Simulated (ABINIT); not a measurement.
# Diamond (Fd-3m, 2 atoms a cell): G0W0 with ABINIT, start to end

Wanted: ground state, empty states, screening and self-energy for Diamond (Fd-3m, 2 atoms a cell).

Calculated with ABINIT 10.8.3; LDA and many-body steps on it, plane waves.

**What was measured.**

- Gap 5.47 eV: experimental band gap used as input; bulk crystal (quoted in “Enhanced Electron Emission Performance and Air‐Surface Stability in ScO‐Terminated Diamond for Thermionic Energy Converters”, 2024, pmc:11600692).

- Gap 5.5 eV: band gap, experimental literature value; bulk crystal (quoted in “Fermi level pinning by defects can explain the large reported carbon 1s binding energy variations in diamond”, 2019, arxiv:1902.02958).

**1. Set-up**

It takes space group Fd-3m (No. 227, cubic). The conventional cell has a = 3.567 Å, b = 3.567 Å, c = 3.567 Å, α = 90.00°, β = 90.00°, γ = 90.00°. C has 4 C at 1.54 Å nearest.

The cell and positions come from the Crystallography Open Database and are kept as given unless a step says otherwise.

**2. Ground state**

This step: ABINIT 10.8.3; DFT, LDA, plane waves, norm-conserving pseudopotentials.

The ground-state density comes first.

The input, run.abi:

```
acell 3*1.0 Angstrom
rprim 
  -0.000000000000 1.783370000000 1.783370000000
  1.783370000000 0.000000000000 1.783370000000
  1.783370000000 1.783370000000 0.000000000000
ntypat 1
znucl 6
natom 2
typat 1 1
xred 
  -0.000000000000 0.000000000000 -0.000000000000
  0.250000000000 0.250000000000 0.250000000000
pp_dirpath "pseudos"
pseudos "C.upf"
ecut 37
ngkpt 10 10 10
nshiftk 1
shiftk 0 0 0
kptopt 1
chksymbreak 0
nband 9
occopt 1
tolvrs 1e-10
nstep 60
prtwf 0
optforces 0
optstress 0
indata_prefix "in"
outdata_prefix "out"
tmpdata_prefix "tmp"
```

Launch:

```sh
$ OMP_NUM_THREADS=1 mpirun -n 4 abinit run.abi > log
```

Numbers of over 12 decimals in the logs are rounded to 6 here.

The log of the run:

```text
.Version 10.8.3 of ABINIT. v10.8.2 released Aug 2026.

 Symmetries : space group Fd -3 m (#227); Bravais cF (face-center cubic)
================================================================================
 Values of the parameters that define the memory need of the present run
     intxc =       0    ionmov =       0      iscf =       7    lmnmax =       4
     lnmax =       4     mgfft =      30  mpssoang =       2    mqgrid =    3001
     natom =       2  nloc_mem =       1    nspden =       1   nspinor =       1
    nsppol =       1      nsym =      48    n1xccc =    2501    ntypat =       1
    occopt =       1   xclevel =       1
-    mband =           9        mffmem =           1         mkmem =          12
       mpw =         845          nfft =       27000          nkpt =          47
================================================================================
  Rough estimation (10% accuracy) of disk space for files :
================================================================================

--------------------------------------------------------------------------------
------------- Echo of variables that govern the present computation ------------
--------------------------------------------------------------------------------
 -outvars: echo values of preprocessed input variables --------
            acell      1.8897261259E+00  1.8897261259E+00  1.8897261259E+00 Bohr

      chksymbreak           0
             ecut      3.70000000E+01 Hartree
-          fftalg         312

              ixc       -1012
              kpt      0.00000000E+00  0.00000000E+00  0.00000000E+00
                       1.00000000E-01  0.00000000E+00  0.00000000E+00
                       2.00000000E-01  0.00000000E+00  0.00000000E+00
                       3.00000000E-01  0.00000000E+00  0.00000000E+00
                       4.00000000E-01  0.00000000E+00  0.00000000E+00
                       5.00000000E-01  0.00000000E+00  0.00000000E+00
                       1.00000000E-01  1.00000000E-01  0.00000000E+00
                       2.00000000E-01  1.00000000E-01  0.00000000E+00
                       3.00000000E-01  1.00000000E-01  0.00000000E+00
   [... 36 further rows ...]
                      -3.00000000E-01  4.00000000E-01  2.00000000E-01
                      -3.00000000E-01  5.00000000E-01  2.00000000E-01
         kptrlatt       10    0    0      0   10    0      0    0   10
          kptrlen      4.76601409E+01
P           mkmem          12
            natom           2
            nband           9
            ngfft          30      30      30
             nkpt          47
            nstep          60
             nsym          48
           ntypat           1
              occ      2.000000  2.000000  2.000000  2.000000  0.000000  0.000000
[...]
optforces           0
        optstress           0
            prtwf           0
            rprim     -0.0000000000E+00  1.7833700000E+00  1.7833700000E+00
[...]
spgroup         227

           tolvrs      1.00000000E-10

             xred      0.0000000000E+00  0.0000000000E+00  0.0000000000E+00
[...]
znucl        6.00000

================================================================================

 chkinp: Checking input parameters for consistency.

================================================================================
== DATASET  1 ==================================================================
-   mpi_nproc: 4, omp_nthreads: 1 (-1 if OMP is not activated)

--- !DatasetInfo
iteration_state: {dtset: 1, }
dimensions: {natom: 2, nkpt: 47, mband: 9, nsppol: 1, nspinor: 1, nspden: 1, mpw: 845, }
cutoff_energies: {ecut:  37.0, pawecutdg:  -1.0, }
electrons: {nelect:   8.00000000E+00, charge:   0.00000000E+00, occopt:   1.00000000E+00, tsmear:   1.00000000E-02, }

 Real(R)+Recip(G) space primitive vectors, cartesian coordinates (Bohr,Bohr^-1):
 R(1)=  0.0000000  3.3700809  3.3700809  G(1)= -0.1483644  0.1483644  0.1483644
 R(2)=  3.3700809  0.0000000  3.3700809  G(2)=  0.1483644 -0.1483644  0.1483644
 R(3)=  3.3700809  3.3700809  0.0000000  G(3)=  0.1483644  0.1483644 -0.1483644
 Unit cell volume ucvol=  7.6551017E+01 bohr^3
 Angles (23,13,12)=  6.00000000E+01  6.00000000E+01  6.00000000E+01 degrees

 getcut: wavevector=  0.0000  0.0000  0.0000  ngfft=  30  30  30
         ecut(hartree)=     37.000   => boxcut(ratio)=   2.30135

 getcut : COMMENT -
  Note that boxcut > 2.2 ; recall that boxcut=Gcut(box)/Gcut(sphere) = 2
  is sufficient for exact treatment of convolution.
  Such a large boxcut is a waste : you could raise ecut
  e.g. ecut=   48.989798 Hartrees makes boxcut=2

--- Pseudopotential description ------------------------------------------------
- C Generated using ONCVPSP code by D. R. Hamann
-  6.00000   4.00000  180309                  znucl, zion, pspdat
12 -1012 1 -1 1234                            pspcod,pspxc,lmax,lloc,mmax
     nproj     2     2
  pspatm : epsatm=    4.35103003
         --- l  ekb(1:nproj) -->
[...]
1   -4.185684   -0.892924
 pspatm: atomic psp has been read  and splines computed

   6.96164805E+01                                ecore*ucvol(ha*bohr**3)
--------------------------------------------------------------------------------

_setup2: Arith. and geom. avg. npw (full set) are     822.485     822.457

================================================================================

--- !BeginCycle
iteration_state: {dtset: 1, }
solver: {iscf: 7, nstep: 60, nline: 4, wfoptalg: 0, }
tolerances: {tolvrs: 1.00E-10, }

     iter   Etot(hartree)      deltaE(h)  residm     vres2
 ETOT  1  -12.045968769782    -1.205E+01 1.523E-01 7.209E+01
 ETOT  2  -12.063805947232    -1.784E-02 6.665E-03 2.061E-01
 ETOT  3  -12.063825716639    -1.977E-05 3.224E-03 6.572E-03
 ETOT  4  -12.063826148751    -4.321E-07 1.602E-03 5.775E-06
 ETOT  5  -12.063826149108    -3.575E-10 1.268E-03 5.807E-09
 ETOT  6  -12.063826149108     1.243E-13 1.212E-03 4.572E-11

 At SCF step    6       vres2   =  4.57E-11 < tolvrs=  1.00E-10 =>converged.

--- !ResultsGS
iteration_state: {dtset: 1, }
comment   : Summary of ground state results
lattice_vectors:
- [ -0.0000000,   3.3700809,   3.3700809, ]
- [  3.3700809,   0.0000000,   3.3700809, ]
- [  3.3700809,   3.3700809,   0.0000000, ]
lattice_lengths: [   4.76601,    4.76601,    4.76601, ]
lattice_angles: [ 60.000,  60.000,  60.000, ] # degrees, (23, 13, 12)
lattice_volume:   7.6551017E+01
convergence: {deltae:  1.243E-13, res2:  4.572E-11, residm:  1.212E-03, diffor:  0.000E+00, }
etotal    :  -1.20638261E+01
entropy   :   0.00000000E+00
fermie    :   3.68790911E-01
cartesian_stress_tensor: null
pressure_GPa: null
xred      :
- [  0.0000E+00,   0.0000E+00,   0.0000E+00,  C]
- [  2.5000E-01,   2.5000E-01,   2.5000E-01,  C]
cartesian_forces: null
force_length_stats: {min: null, max: null, mean: null, }

 Integrated electronic density in atomic spheres:
 ------------------------------------------------
 Atom  Sphere_radius  Integrated_density
    1        2.00000          4.69161343
    2        2.00000          4.65376417
================================================================================

 ----iterations are completed or convergence reached----

 Mean square residual over all n,k,spin=   61.993E-07; max=  12.116E-04
 reduced coordinates (array xred) for    2 atoms
       0.000000000000      0.000000000000      0.000000000000
       0.250000000000      0.250000000000      0.250000000000
 rms dE/dt=  0.0000E+00; max dE/dt=  0.0000E+00; dE/dt below (all hartree)
    1       0.000000000000      0.000000000000      0.000000000000
    2       0.000000000000      0.000000000000      0.000000000000

 cartesian coordinates (angstrom) at end:
    1      0.000000     0.000000     0.000000
    2      0.891685     0.891685     0.891685
 length scales=  1.889726125908  1.889726125908  1.889726125908 bohr
              =  1.000000000000  1.000000000000  1.000000000000 angstroms
 prteigrs : about to open file out_EIG
 Fermi (or HOMO) energy (hartree) =   0.36879   Average Vxc (hartree)=  -0.50413
 Eigenvalues (hartree) for nkpt=  47  k points:
 kpt#   1, nband=  9, wtk=  0.00100, kpt=  0.0000  0.0000  0.0000 (reduced coord)
  -0.41574    0.36879    0.36879    0.36879    0.57315    0.57315    0.57315    0.86555
   1.06680
 prteigrs : prtvol=0 or 1, do not print more k-points.

--- !EnergyTerms
iteration_state     : {dtset: 1, }
comment             : Components of total free energy in Hartree
kinetic             :  8.52275355347912E+00
hartree             :  9.56771026470834E-01
xc                  : -4.33221440732825E+00
Ewald energy        : -1.27873442426994E+01
psp_core            :  9.09412870299240E-01
local_psp           : -4.68051972096023E+00
non_local_psp       : -6.52685228369420E-01
total_energy        : -1.20638261491081E+01
total_energy_eV     : -3.28273432947746E+02
band_energy         :  3.27132636195741E-01

== END DATASET(S) ==============================================================
================================================================================

 -outvars: echo values of variables after computation  --------
           etotal     -1.2063826149E+01
            nband           9
             nkpt          47
          spgroup         227
 [... the other variables as echoed above ...]

 Calculation completed.
```

Run time: 2.9 s. Hardware: 4 MPI ranks of Intel Xeon Platinum 8488C (Sapphire Rapids), shared host; peak memory 0.07 GiB.

Numbers from this step:

```yaml
total_energy: -328.2734 eV
gap: 4.179 eV
k_of_the_valence_top: 0, 0, 0
k_of_the_conduction_bottom: 0.4, 0.4, 0
least_direct_gap: 5.561 eV
```

The gap is indirect, with the least direct gap 1.38 eV higher.

[end of part 1 of 3]

[Paths, hosts, dates, memory and timing lines, banners, echoed tables and standing remarks are left out of the program output.]

[Logs are printed without paths, hosts, clocks, repeated set-up lines and the standing remarks that a program may print on its own settings, such as how far it seeks lower states.]

[Runs of the session that timed out or met a known fault of the program may be left out.]

[Hosts, paths, dates, database ids (printed as entryN), source tags and the programs' standing remarks are cut or masked in the printed files.]

[G0W0 gaps are taken among the corrected bands and points alone; a level outside them can change the order at an edge.]

[Where the unnamed code stands beside ABINIT at settings called matched, ABINIT's density can come from a denser mesh and the files from another edition; pairs whose starting gaps differed by over 0.03 eV were left out, so agreement reads better than it is.]
